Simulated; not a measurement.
**A failed many-body run on TaAgO3 (R3c)**

A first try at the G0W0 gap of TaAgO3 (R3c), what the program said, and an input that works.

Calculated with an electronic-structure code; G0W0 on LDA, plane waves, PAW; PAW set soft_1.

In doubt: one-shot GW on d or f shells is unsure, so the values of those runs are not to be relied on.

## (1) Starting point

It takes space group R3c (No. 161, trigonal). Conventional cell: a = 5.528 Å, b = 5.528 Å, c = 13.716 Å, α = 90.00°, β = 90.00°, γ = 120.00°. Nearest to Ta lie 6 O at 1.96 to 2.03 Å. Nearest to Ag lie 6 O at 2.40 to 2.78 Å. Nearest to O lie 2 Ta at 1.96 to 2.03 Å and 2 Ag at 2.40 to 2.78 Å. Farther neighbours and most contacts between anions are not listed.

Geometry: measured cell, ions relaxed with LDA. The runs that relaxed it are not among those shown. Spin-orbit coupling is left out unless a step names it.

## (2) First try

File input.yaml:

```yaml
crystal:
  lattice:
    - [2.76405, 1.5958250116, 4.5719666667]
    - [-2.76405, 1.5958250116, 4.5719666667]
    - [0.0, -3.1916500231, 4.5719666667]
  atoms:
    - { symbol: Ta, position: [-0.0026385787, -0.0026385787, -0.0026385787] }
    - { symbol: Ta, position: [0.4973614213, 0.4973614213, 0.4973614213] }
    - { symbol: Ag, position: [0.249001027, 0.249001027, 0.249001027] }
    - { symbol: Ag, position: [0.749001027, 0.749001027, 0.749001027] }
    - { symbol: O, position: [0.8177770211, 0.6856263691, 0.2524341615] }
    - { symbol: O, position: [0.2524341615, 0.8177770211, 0.6856263691] }
    - { symbol: O, position: [0.6856263691, 0.2524341615, 0.8177770211] }
    - { symbol: O, position: [0.7524341615, 0.1856263691, 0.3177770211] }
    - { symbol: O, position: [0.1856263691, 0.3177770211, 0.7524341615] }
    - { symbol: O, position: [0.3177770211, 0.7524341615, 0.1856263691] }
kpoints:
  mp_grid: { grid: [2, 2, 2] }
hamiltonian:
  xc: lda
  pseudopotentials: { kind: paw, paw: { folder: soft_1 }, xc_functional: pbe }
scf:
  occupations: { method: fixed }
gw:
  n_empty_bands: 196
  ecut_chi: 80
  qp_bands: [v3, c3]
  qp_kpoints: band_edges
  screening: { model: contour_deformation }
```

Started as:

```sh
$ dft run input.yaml --threads 3 --pin off --max-ram 92160MiB --backend cuda --events-out ev --progress --plain --runs-dir out --devices 1 --max-vram 13GiB
```

Numbers of over 12 decimals in the logs are rounded to 6 here.

What it wrote:

```text
GPUs: using 1 of 1 available (devices: 1).
Engine: dft, x86_64-unknown-linux-gnu
Pseudopotentials: kind: paw
Pseudopotential: Ta, paw, valence charge 13, recommended cutoff 420 eV (normal), soft_1/Ta.paw
Pseudopotential: Ag, paw, valence charge 19, recommended cutoff 420 eV (normal), soft_1/Ag.paw
Pseudopotential: O, paw, valence charge 6, recommended cutoff 420 eV (normal), soft_1/O.paw
Functional definition: SPW92
  exchange = slater_x
  correlation = pw_c
concurrent solve slots: 2 of 3 are kept, ahead of what memory takes: no pass of the eigensolver takes more rounds on 2
device memory: the entry about to start is reckoned to put 2.1 GiB on a device that reports 34.0 GiB free (of which the cap on the GPU budget leaves the run 13.0 GiB)
GPU FFT provider: cuFFT
GPU libraries: cuBLAS 13.8.2, cuFFT 12.4.0, cuSOLVER 12.3.4
Crystal: 10 atoms, lattice volume = 121.000 Å³
Basis set: ecut = 420 eV, 2361 PW (Γ)
Bands: 60, of which v1, the nominal top of the filled ones, is band 50 counted from 1 (49 counted from 0)
Symmetry: 6 space group operations
Space group: R3c (ITA 161), of the structure as read, at distance tolerance 4.9e-5 Å
k-points: 4 of 8
Non-local potential: Ta, projectors of the file, l = 0: 3, l = 1: 2, l = 2: 2, l = 3: 1
Non-local potential: Ag, projectors of the file, l = 0: 3, l = 1: 2, l = 2: 2, l = 3: 1
Non-local potential: O, projectors of the file, l = 0: 2, l = 1: 2, l = 2: 1
PAW form: soft (Blöchl's): semilocal exchange-correlation on the pseudo side does not see the compensation charge
PAW frozen core: Ta, regenerated for the run's functional, and the local potential with it (the file was generated under x = pbe(κ = 0.804, μ = 0.219515), c = pbe(β = 0.066725))
PAW frozen core: Ag, regenerated for the run's functional, and the local potential with it (the file was generated under x = pbe(κ = 0.804, μ = 0.219515), c = pbe(β = 0.066725))
PAW frozen core: O, regenerated for the run's functional, and the local potential with it (the file was generated under x = pbe(κ = 0.804, μ = 0.219515), c = pbe(β = 0.066725))
PAW one-centre angular grid: Ta, 590 points (default); XC on 64 Gauss nodes
PAW one-centre angular grid: Ag, 590 points (default); XC on 64 Gauss nodes
PAW one-centre angular grid: O, 110 points (default); XC on 64 Gauss nodes
Initial density: superposition of atomic densities (chi_scale 0.1, normalization cell, long waves kept (reshape's long-wave potential 0.00 eV rms))
Initial wavefunctions: pseudopotential atomic-orbital guess
GPU buffer pool allocated for 64000 grid points (all kernels)
GPU transforms: local potential and band sums: pruned to the plane-wave sphere, on 40×40×40
Functional: x = slater, c = lda
SCF iter   1: F=—  HF=-37620.237559 eV  |F-HF|=—  |Δ(HF+E_count)|=         —  Δρ=6.38e-2  dr2=3.98e0  ethr=3.10e-3  ⟨swp⟩=4.0  Hψ=709  notcnv=0  defer=12
preconditioner: auto → Resta (q_TF=auto, 2.643 Å⁻¹)  ε∞=7.9  [insulator: Δε(μ)=2.382 eV  Ē_g=10.591 eV  n_scr=32 (ndim 8)  ℏωp=27.8 eV  f_vac=0.000  ε∞_Penn≈7.9]
SCF iter   2: F=—  HF=-37619.357244 eV  |F-HF|=—  |Δ(HF+E_count)|=   8.80e-1  Δρ=2.82e-2  dr2=5.38e-1  ethr=3.10e-3  ⟨swp⟩=2.0  Hψ=359  notcnv=0  defer=28
SCF iter   3: F=—  HF=-37619.320065 eV  |F-HF|=—  |Δ(HF+E_count)|=   3.72e-2  Δρ=1.01e-2  dr2=6.76e-2  ethr=5.38e-4  ⟨swp⟩=2.0  Hψ=303  notcnv=0  defer=31
SCF iter   4: F=—  HF=-37619.319128 eV  |F-HF|=—  |Δ(HF+E_count)|=   9.37e-4  Δρ=1.74e-3  dr2=2.21e-3  ethr=6.76e-5  ⟨swp⟩=2.5  Hψ=413  notcnv=0  defer=31
SCF iter   5: F=—  HF=-37619.319285 eV  |F-HF|=—  |Δ(HF+E_count)|=   1.57e-4  Δρ=9.79e-4  dr2=9.41e-4  ethr=2.21e-6  ⟨swp⟩=2.0  Hψ=370  notcnv=0  defer=31
SCF iter   6: F=—  HF=-37619.319122 eV  |F-HF|=—  |Δ(HF+E_count)|=   1.63e-4  Δρ=1.60e-4  dr2=2.85e-5  ethr=9.41e-7  ⟨swp⟩=2.0  Hψ=356  notcnv=0  defer=19
[...]
device memory: the entry about to start is reckoned to put 2.7 GiB on a device that reports 33.7 GiB free (of which the cap on the GPU budget leaves the run 13.0 GiB)
NSCF: frozen V_eff on 4 k-points
G₀W₀ screening: q 1/4
[... further progress lines ...]
device memory: the entry about to start is reckoned to put 0.9 GiB on a device that reports 33.3 GiB free (of which the cap on the GPU budget leaves the run 13.0 GiB)
NSCF: frozen V_eff on 1 k-points
device memory: the entry about to start is reckoned to put 0.9 GiB on a device that reports 33.3 GiB free (of which the cap on the GPU budget leaves the run 13.0 GiB)
NSCF: frozen V_eff on 1 k-points
device memory: the entry about to start is reckoned to put 0.9 GiB on a device that reports 33.3 GiB free (of which the cap on the GPU budget leaves the run 13.0 GiB)
NSCF: frozen V_eff on 1 k-points
SCF converged after 8 iterations
Free energy (F): -37619.319126 eV
Harris-Foulkes:  -37619.319126 eV  (|F-HF|=2.18e-11)
Internal energy: -37619.319126 eV  (E = F + TS)
E sigma→0 (E₀):  -37619.319126 eV
Fermi energy:    11.153863 eV
--- Per-component energies (eV) ---
  E_band       = -905.137501
  E_kinetic    = 2711.999896
  E_local      = -7900.068897  (includes V_loc(G=0)·N_el)
  E_nonlocal   = 401.830714
  E_hartree    = 3387.360432
  E_xc         = -1365.304339
  E_vxc        = -1400.168941  (∫ρ·V_xc dr)
  E_paw        = -24679.057915  (= ΣΔE_a)
  E_vpaw       = -1493.459907  (= ΣTr[D̂ρ^β])
  E_aug_tail   = 0.005771  (compensation charges beyond the density's cutoff)
  E_ewald      = -10178.633928
  E_core_change = 2.549139  (= ΣΔE_core)
  E_smearing   = -0.000000  (= −TS)
  E_closure    = -0.000000  (closes the sum)
  Σ components = -37619.319126   (vs F -37619.319126, Δ=0.00e0)
--- Band table (eV) ---
  k-point 0: bands = [... 46 lower, 10.4864, 10.5694, 11.0921, 11.0921, 13.1547, 13.2167, 13.2167, 13.5028, ... 6 higher]
  k-point 1: bands = [... 46 lower, 10.8913, 10.8913, 11.1539, 11.1539, 14.5175, 14.5175, 15.0194, 15.0194, ... 6 higher]
  k-point 2: bands = [... 46 lower, 10.9626, 10.9748, 11.1109, 11.1267, 13.0080, 14.8370, 15.2281, 15.3480, ... 6 higher]
  k-point 3: bands = [... 46 lower, 10.9414, 10.9414, 10.9414, 10.9414, 14.4598, 14.4598, 15.2605, 15.2605, ... 6 higher]
--- G₀W₀: contour deformation, 7 samples at zero and on the imaginary axis and 1 off it, 8 q-points, 196 empty bands' worth ---
  eigenvalues of the whole cell's RPA ε∞ on this k-mesh (on a slab, of 1 + 4πα/V) = 9.1851, 9.2142, 9.2142; static W/v taken at q = 0 is 0.108642
  bands read: the sum over 246 bands ends inside a degenerate multiplet in 1 slot, whose members it reads at an even weight; the widest, k=0: bands 246 to 247 (counted from 1) at 1/2 each
  gw.qp_kpoints: band_edges: 4 of 4 stored k-points solved, in 1 pass; an edge of the gap read off the rows below is read off those points alone
    ik  band        ε_KS         Σx   Σc(E_QP)       V_xc       Z   E_QP_lin       E_QP  E_QP is
     0    48     10.5694   -28.8507     4.8940   -23.7276  0.7255    10.3387    10.3403  root
     0    49     11.0921   -29.5388     5.1636   -24.3016  0.7258    11.0184    11.0185  root
     0    50     11.0921   -29.5388     5.1636   -24.3016  0.7258    11.0184    11.0185  root
     0    51     13.1547   -13.5159    -4.5479   -19.1013  0.7791    14.2189    14.1921  root
     0    52     13.2167   -14.2793    -4.6854   -20.0770  0.7755    14.3621    14.3290  root
     0    53     13.2167   -14.2793    -4.6854   -20.0770  0.7755    14.3621    14.3290  root
     1    48     10.8913   -31.6597     5.2799   -26.1065  0.7267    10.6161    10.6182  root
     1    49     11.1539   -31.9971     5.2549   -26.4849  0.7296    10.8948    10.8966  root
     1    50     11.1539   -31.9971     5.2549   -26.4849  0.7296    10.8948    10.8966  root
     1    51     14.5175   -12.3059    -5.2240   -18.6529  0.7660    15.6721    15.6406  root
     1    52     14.5175   -12.3059    -5.2240   -18.6529  0.7660    15.6721    15.6406  root
     1    53     15.0194   -14.4735    -5.0297   -20.7173  0.7571    16.2900    16.2335  root
     2    48     10.9748   -31.7024     5.2387   -26.2113  0.7268    10.7206    10.7224  root
     2    49     11.1109   -32.4501     5.2960   -26.8597  0.7290    10.8141    10.8165  root
[...]
3    49     10.9414   -31.6202     5.3197   -26.0523  0.7270    10.6915    10.6932  root
     3    50     10.9414   -31.6202     5.3197   -26.0523  0.7270    10.6915    10.6932  root
     3    51     14.4598   -11.8251    -5.2014   -18.1154  0.7687    15.5789    15.5488  root
     3    52     14.4598   -11.8251    -5.2014   -18.1154  0.7687    15.5789    15.5488  root
     3    53     15.2605   -14.9883    -5.0849   -21.3099  0.7459    16.5499    16.4973  root
```

Elapsed: 9 s, on 1 × NVIDIA H100 80GB HBM3 (shared by 6 runs) with 3 threads of AMD EPYC 7R13 (Zen 3), shared host; peak memory 1.1 GiB; 6.7 s of CPU time.

**What went wrong?**

The run ended normally, though the input holds a fault or crude settings.

The fault: G0W0 on a mesh far too coarse. So few points can't sample the density or the screening, and the band edges may lie elsewhere in the zone.

It printed a gap of 3.14 eV, which is an artefact of the settings.

## (3) A better input

Now the one-shot GW correction: screening in the RPA, then the self-energy of the levels asked for. This step takes PAW set soft_1 files.

Changes to input.yaml since step 2:

```diff
@@ -17,3 +17,3 @@
 kpoints:
-  mp_grid: { grid: [2, 2, 2] }
+  mp_grid: { grid: [4, 4, 4] }
 hamiltonian:
@@ -24,4 +24,4 @@
 gw:
-  n_empty_bands: 196
-  ecut_chi: 80
+  n_empty_bands: 258
+  ecut_chi: 96
   qp_bands: [v3, c3]
```

What it wrote:

```text
GPUs: using 1 of 1 available (devices: 1).
[...]
GPU FFT provider: cuFFT
GPU libraries: cuBLAS 13.8.2, cuFFT 12.4.0, cuSOLVER 12.3.4
Crystal: 10 atoms, lattice volume = 121.000 Å³
Basis set: ecut = 420 eV, 2361 PW (Γ)
Bands: 60, of which v1, the nominal top of the filled ones, is band 50 counted from 1 (49 counted from 0)
Symmetry: 6 space group operations
[...]
k-points: 13 of 64 (time reversal used)
[...]
GPU buffer pool allocated for 64000 grid points (all kernels)
[...]
SCF iter   1: F=—  HF=-37620.494874 eV  |F-HF|=—  |Δ(HF+E_count)|=         —  Δρ=6.34e-2  dr2=3.83e0  ethr=3.10e-3  ⟨swp⟩=4.0  Hψ=2259  notcnv=0  defer=44
[...]
SCF iter   8: F=-37619.610650 eV  HF=-37619.610650 eV  |F-HF|=2.14e-8  |Δ(HF+E_count)|=   1.91e-7  Δρ=8.34e-6  dr2=7.77e-8  ethr=1.00e-10  ⟨swp⟩=8.4  Hψ=2788  notcnv=0
SCF 1 converged in 8 iterations: F = -37619.610650 eV  dr2 = 7.77e-8
[...]
0    48     10.5453   -28.9342     4.7045   -23.8494  0.7353    10.1614    10.1650  root
     0    49     11.0538   -29.5181     4.9286   -24.3721  0.7333    10.8354    10.8364  root
     0    50     11.0538   -29.5181     4.9286   -24.3721  0.7333    10.8354    10.8364  root
     0    51     13.1837   -13.5381    -4.2763   -18.8207  0.7929    14.2049    14.1900  root
     0    52     13.2589   -14.4993    -4.4663   -20.0564  0.7875    14.3690    14.3497  root
     0    53     13.2589   -14.4993    -4.4663   -20.0564  0.7875    14.3690    14.3497  root
     1    48     10.8601   -29.9796     4.8717   -24.7891  0.7351    10.5390    10.5413  root
     1    49     10.9510   -30.4671     4.9513   -25.1902  0.7354    10.6230    10.6254  root
[...]
12    50     10.9163   -31.6078     5.0676   -26.1419  0.7366    10.5144    10.5179  root
    12    51     14.4893   -11.9651    -5.0331   -18.0749  0.7824    15.5916    15.5660  root
    12    52     14.4893   -11.9651    -5.0331   -18.0749  0.7824    15.5916    15.5660  root
    12    53     15.2872   -15.0205    -5.0798   -21.2973  0.7473    16.5272    16.4843  root
[key lines of the parts left out:]
SCF converged after 8 iterations
Free energy (F): -37619.610650 eV
Fermi energy:    11.186308 eV
```

Elapsed: 18 s, on 1 × NVIDIA H100 80GB HBM3 (shared by 6 runs) with 3 threads; peak memory 1.5 GiB; 26 s of CPU time.

Numbers from this step:

| Quantity | Value |
| --- | --- |
| bands summed | 308 |
| RPA ε∞ on this mesh (eigenvalues) | 6.841, 6.970, 6.970 |
| plane waves in the screening matrix | 259 |
| q-points in the mesh | 64 |
| G0W0 gap on the mesh | 3.344 eV |
| k of the valence top | 0, 0, 0 |
| k of the conduction bottom | 0, -0.5, -0.5 |
| starting gap on the mesh | 1.865 eV |
| Z at the valence top | 0.7333 |
| Z at the conduction bottom | 0.7910 |
| least direct G0W0 gap on the computed points | 3.354 eV |

The gap on the mesh goes from 1.86 eV to 3.34 eV, a correction of +1.48 eV, though a band edge has moved to another state.

## (4) Results

| Quantity | Value |
| --- | --- |
| first try | converged after 9 s |
| better run | G0W0 gap on the mesh 3.34 eV (4×4×4 mesh, 258 empty bands, screening to 96 eV, PAW set soft_1 files) |

**Reading.** The second run differs in: mesh, empty bands and screening cutoff (eV). Bands and cutoff are finite, so the gap is not at the basis limit. The miss can reach some tenths of an eV and take either sign; the mesh is an error of its own. A d shell, filled or nearly so, lies near the gap. One-shot GW converges very slowly in bands there, not always from below, and on a semilocal start the gap tends to come out low; starts rich in exact exchange can overshoot instead. The many-body steps are scalar-relativistic: spin-orbit coupling is not in them.

[Paths, hosts, dates, memory and timing lines, banners, echoed tables and standing remarks are left out of the program output.]

[Logs are printed without paths, hosts, clocks, repeated set-up lines and the standing remarks that a program may print on its own settings, such as how far it seeks lower states.]

[Runs of the session that timed out or met a known fault of the program may be left out.]

[Cells called generated may have been cut or substituted from an entry of the Crystallography Open Database or the Materials Project.]

[Hosts, paths, dates, database ids (printed as entryN), source tags and the programs' standing remarks are cut or masked in the printed files.]
